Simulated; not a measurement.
# Magnetic state of Mn3Sn from several starts, part 2 of 2

Aim: find out whether Mn3Sn carries moments, and which collinear order costs least.

Plane-wave spin-polarised DFT; first run at PBEsol; each input names its own settings.

So far, largest site moment (μB): step 2 (start 1: ferro ++++++) 3.08; step 3 (order 2, typed as antiferro +−+−+−) 2.93; step 4 (run 3 (antiferro ++−+−−)) 3.15.

In doubt: warnings of the run leave room for a lower electronic state (steps 5, 6), so energies may not be the lowest and differences between runs may mislead; couplings from runs with rigid moments are approximate, which bears on exchange couplings and what follows from them.

## Step 5: Run 4 (antiferro +++−−−)

Level of this step: PBEsol; plane-wave spin-polarised DFT, collinear, default PAW files, self-consistent single point.

The density is converged from the given moments; the state reached depends on that start.

input.yaml

```yaml
crystal:
  lattice:
    - [5.67, 0.0, 0.0]
    - [-2.835, 4.9103640395, 0.0]
    - [0.0, 0.0, 4.53]
  atoms:
    - { symbol: Mn, position: [0.833, 0.666, 0.25], spin: 3.5 }
    - { symbol: Mn, position: [0.167, 0.833, 0.75], spin: 3.5 }
    - { symbol: Mn, position: [0.334, 0.167, 0.25], spin: 3.5 }
    - { symbol: Mn, position: [0.167, 0.334, 0.75], spin: -3.5 }
    - { symbol: Mn, position: [0.833, 0.167, 0.25], spin: -3.5 }
    - { symbol: Mn, position: [0.666, 0.833, 0.75], spin: -3.5 }
    - { symbol: Sn, position: [0.3333333333, 0.6666666667, 0.25] }
    - { symbol: Sn, position: [0.6666666667, 0.3333333333, 0.75] }
magnetization:
  spin_polarized: true
kpoints:
  mp_grid: { grid: [8, 8, 8] }
hamiltonian:
  xc: pbesol
scf:
  occupations: { method: fermi_dirac, width: 0.15 }
checkpoint:
  write: ground.run
  compress: false
  write_wavefunctions: false
  write_every: 100000
```

On the command line:

```sh
dft run input.yaml --threads 4 --pin off --max-ram 8192MiB --backend cpu --events-out ev --progress --plain --runs-dir out
```

Numbers of over 12 decimals in the logs are rounded to 6 here.

The log of the run:

```text
[...]
Crystal: 8 atoms, lattice volume = 126.123 Å³
Basis set: ecut = 420 eV, 2451 PW (Γ)
Bands: 85, of which v1, the nominal top of the filled ones, is band 59 counted from 1 (58 counted from 0)
Symmetry: 4 space group operations
[...]
k-points: 105 of 512 (time reversal used)
[...]
Starting moments: Σ|m| = 21 μB on 6 of 8 sites
[...]
Per-site moments (μB) at R_I (Å): [(2.942993, 1.151946), (3.053625, 1.151946), (2.942993, 1.151946), (-2.942993, 1.151946), (-3.053626, 1.151946), (-2.942993, 1.151946), (0.00117453, 1.151946), (-0.00117451, 1.151946)]
Free energy (F): -35109.806504 eV
[...]
Internal energy: -35108.999709 eV  (E = F + TS)
E sigma→0 (E₀):  -35109.403107 eV
Entropy (-TS):   -0.806795 eV (-100.849 meV/atom)
Fermi energy:    15.030507 eV
[...]
[key lines of the parts left out:]
SCF converged after 13 iterations
Magnetization: -0.0000 μB (59.0000 up, 59.0000 down)
```

Elapsed: 99 s, on 4 threads of Arm Neoverse V1, shared host; peak memory 1.8 GiB; 6.6 min of CPU time.

The run ends antiferromagnetic, with moments up to 3.05 μB, 13.2 meV an atom above the first run in free energy.

## Step 6: Start 5: antiferro q=(1/2,1/2,0) +−+−+−+−+−+−

Wavevectors q are in fractions of the reciprocal vectors of the first cell as typed.

This order needs a doubled cell of 16 atoms.

input.yaml

```yaml
crystal:
  lattice:
    - [11.34, 0.0, 0.0]
    - [2.835, 4.9103640395, 0.0]
    - [0.0, 0.0, 4.53]
  atoms:
    - { symbol: Mn, position: [0.0835, 0.666, 0.25], spin: 3.5 }
    - { symbol: Mn, position: [0.5835, 0.666, 0.25], spin: -3.5 }
    - { symbol: Mn, position: [0.667, 0.833, 0.75], spin: 3.5 }
    - { symbol: Mn, position: [0.167, 0.833, 0.75], spin: -3.5 }
    - { symbol: Mn, position: [0.0835, 0.167, 0.25], spin: 3.5 }
    - { symbol: Mn, position: [0.5835, 0.167, 0.25], spin: -3.5 }
    - { symbol: Mn, position: [0.9165, 0.334, 0.75], spin: 3.5 }
    - { symbol: Mn, position: [0.4165, 0.334, 0.75], spin: -3.5 }
    - { symbol: Mn, position: [0.333, 0.167, 0.25], spin: 3.5 }
    - { symbol: Mn, position: [0.833, 0.167, 0.25], spin: -3.5 }
    - { symbol: Mn, position: [0.9165, 0.833, 0.75], spin: 3.5 }
    - { symbol: Mn, position: [0.4165, 0.833, 0.75], spin: -3.5 }
    - { symbol: Sn, position: [0.8333333333, 0.6666666667, 0.25] }
    - { symbol: Sn, position: [0.3333333333, 0.6666666667, 0.25] }
    - { symbol: Sn, position: [0.1666666667, 0.3333333333, 0.75] }
    - { symbol: Sn, position: [0.6666666667, 0.3333333333, 0.75] }
magnetization:
  spin_polarized: true
kpoints:
  mp_grid: { grid: [4, 8, 8] }
hamiltonian:
  xc: pbesol
scf:
  occupations: { method: fermi_dirac, width: 0.15 }
checkpoint:
  write: ground.run
  compress: false
  write_wavefunctions: false
  write_every: 100000
```

The log of the run:

```text
[...]
Crystal: 16 atoms, lattice volume = 252.246 Å³
Basis set: ecut = 420 eV, 4937 PW (Γ)
Bands: 169, of which v1, the nominal top of the filled ones, is band 118 counted from 1 (117 counted from 0)
Symmetry: 8 space group operations
[...]
k-points: 65 of 256
[...]
Starting moments: Σ|m| = 42 μB on 12 of 16 sites
[...]
Free energy (F): -70220.460722 eV
[...]
Internal energy: -70219.023281 eV  (E = F + TS)
E sigma→0 (E₀):  -70219.742001 eV
Entropy (-TS):   -1.437442 eV (-89.840 meV/atom)
Fermi energy:    15.051864 eV
[...]
[key lines of the parts left out:]
SCF converged after 15 iterations
Magnetization: 0.0000 μB (118.0000 up, 118.0000 down)
```

Wall time 2.4 min (4 threads); peak memory 3.6 GiB; 9.5 min of CPU time.

The run ends antiferromagnetic, with moments up to 3.13 μB, 39.8 meV an atom below the first run in free energy.

## Step 7: Ranking

Lowest of the starts tried; no proof of the ground state. Ranking, by row:

| typed order | final state | order kept | energy over the lowest (meV an atom) | energy (meV a magnetic atom) | largest moment (μB) | net moment (μB a cell) | atoms |
| --- | --- | --- | --- | --- | --- | --- | --- |
| antiferro q=(1/2,1/2,0) +-+-+-+-+-+- | antiferromagnetic | yes | 0 | 0 | 3.13 | 0 | 16 |
| antiferro ++-+-- | antiferromagnetic | yes | 0.703 | 0.938 | 3.148 | 0 | 8 |
| antiferro +-+-+- | antiferromagnetic | yes | 16.37 | 21.83 | 2.931 | 0 | 8 |
| ferro ++++++ | ferromagnetic | yes | 39.77 | 53.02 | 3.08 | 18.54 | 8 |
| antiferro +++--- | antiferromagnetic | yes | 52.98 | 70.64 | 3.054 | 0 | 8 |

## Step 8: Do the couplings give these energies?

Couplings from a run on the lowest state (rigid moments), the nearest shells, then any above a tenth of the largest J:

| pair | distance (Å) | mean J (meV) | range within the shell (meV) |
| --- | --- | --- | --- |
| Mn–Mn | 2.80 | -7.90 | 14 |
| Mn–Mn | 2.83 | -2.06 | 18 |
| Mn–Mn | 2.84 | -2.87 | 18 |
| Mn–Mn | 3.98 | 6.32 | 5.2 |
| Mn–Mn | 3.99 | 7.15 | 6.4 |
| Mn–Mn | 4.53 | -2.10 | 3.0 |
| Mn–Mn | 4.88 | -2.51 | 0.98 |

With E = −Σ J e·e over ordered pairs, summed pair by pair out to 4.91 Å, the orders cost (meV a magnetic atom):

| typed order | self-consistent | from the couplings |
| --- | --- | --- |
| antiferro q=(1/2,1/2,0) +-+-+-+-+-+- | 0.0 | 0.0 |
| antiferro ++-+-- | 0.9 | -91.2 |
| antiferro +-+-+- | 21.8 | -21.4 |
| ferro ++++++ | 53.0 | 2.7 |
| antiferro +++--- | 70.6 | 29.9 |

## Step 9: Results

```yaml
lowest_state_found: antiferromagnetic (typed antiferro q=(1/2,1/2,0) +−+−+−+−+−+−)
largest_site_moment_in_that_state: 3.13 μB
net_moment_a_cell_in_that_state: 0 μB
next_state: antiferromagnetic, 0.938 meV a magnetic atom higher
```

In words: Of the runs that finished, the antiferromagnetic state from the start «antiferro q=(1/2,1/2,0) +−+−+−+−+−+−» lies lowest, with moments up to 3.13 μB, 0.94 meV a magnetic atom below the next, another antiferromagnetic state. The two lowest states lie so close that the mesh, the functional or spin–orbit coupling could swap them. A coupling run on the lowest state with moments reads a negative rotation (-1815 meV a cell at q = (0.00, 0.00, 0.00) of its cell, a point of a coarse mesh), so another order, collinear or not, may lie lower; for orders in the ranking the self-consistent energies outweigh this reading. The couplings rank the orders otherwise than the self-consistent runs; why was not tested. These are free energies at a smearing of 0.15 eV; extrapolated to zero width the step to the next state is 1.76 meV a magnetic atom.

Caveats: Only free energies at a smearing of 0.15 eV are compared; with states at the Fermi level the differences shift at zero width. Only 5 distinct collinear end states were compared; further patterns, canted and longer-period orders are not in the ranking. Computed site moments are spin alone, inside a sphere; measured ones hold the orbital part as well. The cell is a database entry; whether it is the phase that this substance takes at low temperature was not checked, so the results belong to this structure alone.

Calculation against experiment:

| quantity | measured | PBEsol |
| --- | --- | --- |
| moment (Mn) (μB) | 3 | 3.13 (+4.3 %) |

Measured values from arxiv:2306.04312 (2023).

Verdict: The moment is off by +4.3 %. No cell relaxation is part of this session.

[Logs and program files are shortened in this print: banners, set-up blocks, solver, clock and traceback lines can be left out without a mark of their own.]

[Logs are printed without paths, hosts, clocks, repeated set-up lines and the standing remarks that a program may print on its own settings, such as how far it seeks lower states.]

[Hosts, paths, dates, database ids (printed as entryN), source tags and the programs' standing remarks are cut or masked in the printed files.]

[Where a cell is said to come from a database of computed structures, the database is the Materials Project.]
